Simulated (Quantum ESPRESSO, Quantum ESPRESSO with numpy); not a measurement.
# Band extrema and thermoelectric coefficients of GaAs, part 7 of 7

Wanted: the gap, valleys, effective masses and constant-relaxation-time transport of GaAs.

Quantum ESPRESSO 7.5; DFT PBEsol, scalar-relativistic, plane waves, GBRV ultrasoft pseudopotentials.

So far. Step 6 (Bands along a path): On this path the gap is direct, 0.44 eV, with the valence top at Γ and the conduction bottom at Γ. Step 9 (Effective masses): The refined gap is 0.442 eV, within a few meV of the value on the ground-state mesh. The valence top is threefold here, which spin–orbit coupling would split.

**10. Transport from the interpolated bands**

Boltzmann transport with one relaxation time: doping only moves the chemical potential, and τ drops out of the Seebeck and Hall coefficients.

This step: DFT PBEsol, scalar-relativistic, plane waves, GBRV ultrasoft pseudopotentials (Quantum ESPRESSO with numpy post-processing).

Numbers from this step:

- hole density-of-states mass at 300 K: 1.1 m_e, all valleys
- electron density-of-states mass at 300 K: 0.0452 m_e, all valleys; rough where light
- gap used: 0.4419 eV

Rigid bands, constant relaxation time; rows that the mesh does not resolve are left out; x, y and z agree. Transport, by row:

```
T (K)  doping (cm^-3, + holes)  mu - E_VBM (eV)  S x (uV/K)  sigma/tau x (1/(Ω m s))  kappa_e/tau x (W/(m K s))  S² sigma/tau x (W/(m K² s))  R_H, B along z (cm³/C)  Lorenz number (1e-8 V²/K²)  conductivity mass (m_e)  minority/majority carriers  mean S with tau ~ 1/DOS (uV/K)
  300                 -1.00e21            1.347       -29.6                  1.35e20                    9.99e14                      1.19e11                 -0.0051                        2.46                    0.208                    6.80e-25                            17.7
  300                 -3.00e20            1.128         -42                  5.19e19                    3.67e14                      9.18e10                 -0.0179                        2.35                    0.163                    1.10e-20                           -18.8
  300                 -1.00e20            1.007       -69.4                  2.10e19                    1.53e14                      1.01e11                 -0.0586                        2.44                    0.134                    3.50e-18                            22.3
  300                  1.00e17           0.1466       735.9                  7.28e15                    4.60e10                       3.94e9                    82.4                         2.1                    0.387                     2.60e-5                           629.3
  300                  1.00e18           0.0868       538.2                  7.29e16                    4.43e11                      2.11e10                    8.24                        2.02                    0.386                     2.60e-7                           466.3
  300                  3.00e18           0.0578         444                  2.20e17                    1.33e12                      4.33e10                    2.74                        2.02                    0.385                     2.80e-8                           373.1
  300                  1.00e19           0.0247       342.2                  7.39e17                    4.44e12                      8.65e10                   0.808                           2                    0.381                     2.40e-9                           273.6
  300                  3.00e19          -0.0089       252.4                  2.27e18                    1.33e13                      1.45e11                   0.257                        1.96                    0.372                    2.10e-10                           191.3
  300                  1.00e20           -0.056       158.9                  7.95e18                    4.47e13                      2.01e11                  0.0694                        1.87                    0.354                    1.00e-11                           122.7
  300                  3.00e20          -0.1259        79.5                  2.44e19                    1.53e14                      1.54e11                  0.0204                        2.09                    0.347                    2.30e-13                            58.8
  300                  1.00e21           -0.282        36.9                  7.20e19                    5.19e14                      9.80e10                 0.00563                         2.4                    0.392                    1.70e-16                              19
  600                 -1.00e21            1.329       -57.2                  1.32e20                    1.98e15                      4.30e11                -0.00518                         2.5                    0.214                    6.30e-13                            13.1
  600                 -3.00e20            1.115       -82.6                  5.05e19                    7.12e14                      3.45e11                 -0.0181                        2.35                    0.167                    1.30e-10                            -8.5
  600                 -1.00e20           0.9825      -117.3                  2.03e19                    3.22e14                      2.79e11                 -0.0601                        2.65                    0.139                     5.20e-9                            67.7
  600                 -3.00e19           0.8633      -110.3                  8.18e18                    1.77e14                      9.96e10                   -0.22                        3.61                    0.103                     1.70e-7                            38.5
  600                  1.00e17           0.3249        -112                  5.32e16                    9.03e12                       6.67e8                   -45.6                        28.3                        -                        0.42                          -345.9
  600                  1.00e18           0.2335       521.8                  8.57e16                    6.24e12                      2.33e10                    2.39                        12.1                    0.333                       0.013                          -379.4
  600                  3.00e18            0.177       512.6                  2.36e17                    4.36e12                      6.20e10                    2.07                        3.08                    0.359                      0.0014                           -24.9
  600                  1.00e19           0.1136         420                  7.79e17                    8.58e12                      1.37e11                    0.67                        1.84                    0.362                     1.30e-4                           297.4
  600                  3.00e19           0.0534         327                  2.34e18                    2.44e13                      2.51e11                   0.222                        1.73                    0.361                     1.30e-5                           272.5
  600                  1.00e20          -0.0205       225.9                  7.86e18                    8.32e13                      4.01e11                  0.0646                        1.76                    0.359                     9.60e-7                           184.9
  600                  3.00e20          -0.1096       139.2                  2.34e19                    2.70e14                      4.53e11                  0.0203                        1.92                    0.362                     5.70e-8                           104.7
  600                  1.00e21          -0.2735        71.5                  7.13e19                    9.65e14                      3.64e11                 0.00559                        2.25                    0.395                    7.20e-10                            40.7
  900                 -3.00e20            1.089      -121.3                  4.82e19                    1.06e15                      7.10e11                 -0.0186                        2.44                    0.175                     4.80e-7                            22.8
  900                 -1.00e20           0.9422      -158.6                  1.93e19                    4.98e14                      4.84e11                 -0.0622                        2.87                    0.146                     9.50e-6                            51.3
  900                 -3.00e19            0.801      -165.2                  7.56e18                    2.61e14                      2.06e11                  -0.231                        3.83                    0.112                     2.00e-4                            -2.3
  900                 -1.00e19           0.6663      -162.1                  3.36e18                    1.17e14                      8.82e10                  -0.696                        3.86                   0.0843                      0.0033                           -66.4
  900                 -1.00e18           0.4559      -195.7                  6.88e17                    4.90e13                      2.63e10                   -3.97                        7.92                        -                        0.34                          -177.6
  900                 -1.00e17           0.4145      -153.9                  4.88e17                    5.93e13                      1.16e10                   -5.14                        13.5                        -                         0.9                          -210.2
  900                  1.00e17           0.4054        -136                  4.57e17                    6.23e13                       8.45e9                   -5.31                        15.2                        -                         0.9                          -218.3
  900                  1.00e18            0.368       -18.5                  3.71e17                    7.43e13                       1.28e8                    -5.1                        22.3                        -                        0.36                          -251.6
  900                  3.00e18           0.3102       246.1                  3.77e17                    7.48e13                      2.29e10                   -1.87                          22                        -                       0.085                            -292
  900                  1.00e19           0.2221         418                  8.13e17                    4.51e13                      1.42e11                   0.363                        6.16                     0.35                      0.0092                          -242.6
  900                  3.00e19           0.1348       367.9                  2.31e18                    4.73e13                      3.12e11                   0.198                        2.28                    0.367                       0.001                            72.7
  900                  1.00e20            0.032       271.3                  7.62e18                    1.25e14                      5.61e11                  0.0613                        1.82                     0.37                     8.10e-5                           198.5
  900                  3.00e20          -0.0798       183.1                  2.25e19                    3.83e14                      7.54e11                  0.0198                        1.89                    0.376                     6.40e-6                           138.4
  900                  1.00e21          -0.2588       103.5                  7.00e19                    1.34e15                      7.51e11                 0.00548                        2.13                    0.402                     1.90e-7                            64.3
```

Mean of the diagonal. The Seebeck coefficient by p-type doping:

```
p-type doping (cm^-3)  300 K (μV/K)  600 K (μV/K)  900 K (μV/K)
               1.0e17           736          -112          -136
               1.0e18           538           522         -18.5
               3.0e18           444           513           246
               1.0e19           342           420           418
               3.0e19           252           327           368
               1.0e20           159           226           271
               3.0e20          79.5           139           183
               1.0e21          36.9          71.5           104
```

The density of states by energy, zero at the valence-band maximum; read off at these points:

```
energy (eV)  density of states (states/eV/cell)
      -1.50                                1.35
      -1.40                                1.38
      -1.30                                1.24
      -1.20                                1.26
      -1.10                                1.10
      -1.00                               0.814
      -0.94                                0.83
      -0.90                               0.716
      -0.80                               0.606
      -0.70                               0.540
      -0.60                               0.459
      -0.50                               0.366
      -0.40                               0.339
      -0.30                               0.277
      -0.20                               0.196
      -0.10                               0.139
       0.00                               0.014
       0.10                                   0
       0.20                                   0
       0.30                                   0
       0.40                                   0
       0.50                                   0
       0.60                             0.00400
       0.70                             0.00100
       0.80                               0.004
       0.90                               0.003
       1.00                               0.058
       1.10                               0.064
       1.20                               0.124
       1.30                               0.144
       1.40                               0.282
       1.50                               0.472
       1.60                               0.616
       1.70                               0.717
       1.80                               0.837
       1.90                               0.924
       1.92                                1.06
```

The hot, lightly doped rows show conduction by both carriers. Its onset is set by the gap, which a semilocal level does not get right.

Settings: bands on 18×18×18 points, 1247 star functions (5 a point), sums on 108×108×108; no shift of the gap.

The thermal density-of-states mass of electrons, 0.045 mₑ, differs from 0.026 mₑ from the curvature and the valley count: the sum on the mesh is rough for so light a band.

**11. Summary of results**

```yaml
gap: 0.442 eV, direct
valence_band_maximum: Γ
conduction_band_minimum: Γ
electron_masses_m: 0.0262, 0.0262, 0.0262
hole_masses_along_100_from_the_top_branch_down_m: 0.34, 0.34, 0.026
hole_masses_along_111_from_the_top_branch_down_m: 0.8, 0.8, 0.024
seebeck_coefficient_at_300_k_p_type_1e19_cm_minus3_x_y_z: 342, 342, 342 µV/K
```

In words: GaAs has a direct gap of 0.44 eV at this level, from Γ to Γ, with conductivity masses of 0.026 mₑ (from the curvature) for electrons and 0.39 mₑ (thermal average) for holes. The conduction valley is nearly isotropic. It turns non-parabolic quickly (2.2 per eV), so the mass rises with filling. The valence top is 3-fold degenerate, so holes have several branches whose masses depend on direction. Spin–orbit coupling, left out here, would split a branch off, which lowers the hole density of states and the p-type Seebeck coefficient. At 1e20 cm⁻³ and 300 K the power factor over τ is larger for holes, by a factor of 2.0; equal relaxation times are assumed, which favours heavy bands. At low doping and high temperature, carriers excited across this gap cut the Seebeck coefficient and raise the Lorenz number. In a two-band k·p picture mₑ/m* = 1 + E_P/E_g, which gives a Kane energy of 16 eV: the mass scales with the gap, so a level that opens the gap makes the electrons heavier. Between 1e17 and 1e18 cm⁻³ the Seebeck coefficient of holes falls by 198 µV/K, the (k/e) ln 10 = 198 µV/K a decade of a non-degenerate gas. Semilocal functionals usually give gaps that are too small, and light masses that are too light along with them. Spin–orbit coupling is left out, which can shift and split bands of the heavier elements.

Comparison with the measured values:

```
                  quantity  measured  PBEsol GBRV ultrasoft, Quantum ESPRESSO
    lattice constant a (Å)     5.653                           5.656 (+0.1 %)
band gap (direct gap) (eV)     1.418                          0.44 (-0.98 eV)
```

Measured values from pmc:9457441 (2022) and arxiv:0805.2212 (2008).

How well it matches: The lattice constant a is off by +0.1 %: good agreement. The band gap is off by -0.98 eV: a clear miss. Local and semilocal functionals usually give gaps below the measured ones. An optical gap can lie under the band gap by the exciton's binding. Zero-point and thermal motion shift the measured gap. The grades are ours: good and fair within 0.7 and 1.5 % for the lattice constant a. Zero-point motion and thermal expansion are not in the computed lattice constants.

Wall times in the study that this comes from, which may hold more runs than are used here (Quantum ESPRESSO's pw.x, PBEsol, GaAs, 2 atoms, cutoff 45 Ry), all on 4 MPI ranks of Arm Neoverse V1, shared host:

| run | k-mesh | dense mesh | runs | wall time |
| --- | --- | --- | --- | --- |
| SCF | 6×6×6 | – | 1 | 4.4 s |
| cell relaxation | 10×10×10 | – | 1 | 41 s |
| SCF | 10×10×10 | – | 1 | 13 s |
| states at fixed density | 18×18×18 | 18×18×18 | 1 | 27 s |
| bands at fixed density | – | – | 4 | 4.3 to 35 s each |

Each time is that of one step. Some steps read the files of earlier runs, which need not all be listed here.

[Launcher and loader lines and one remark on files are left out of these logs.]

[Logs are printed without paths, hosts, clocks, repeated set-up lines and the standing remarks that a program may print on its own settings, such as how far it seeks lower states.]

[Hosts, paths, dates, database ids (printed as entryN), source tags and the programs' standing remarks are cut or masked in the printed files.]
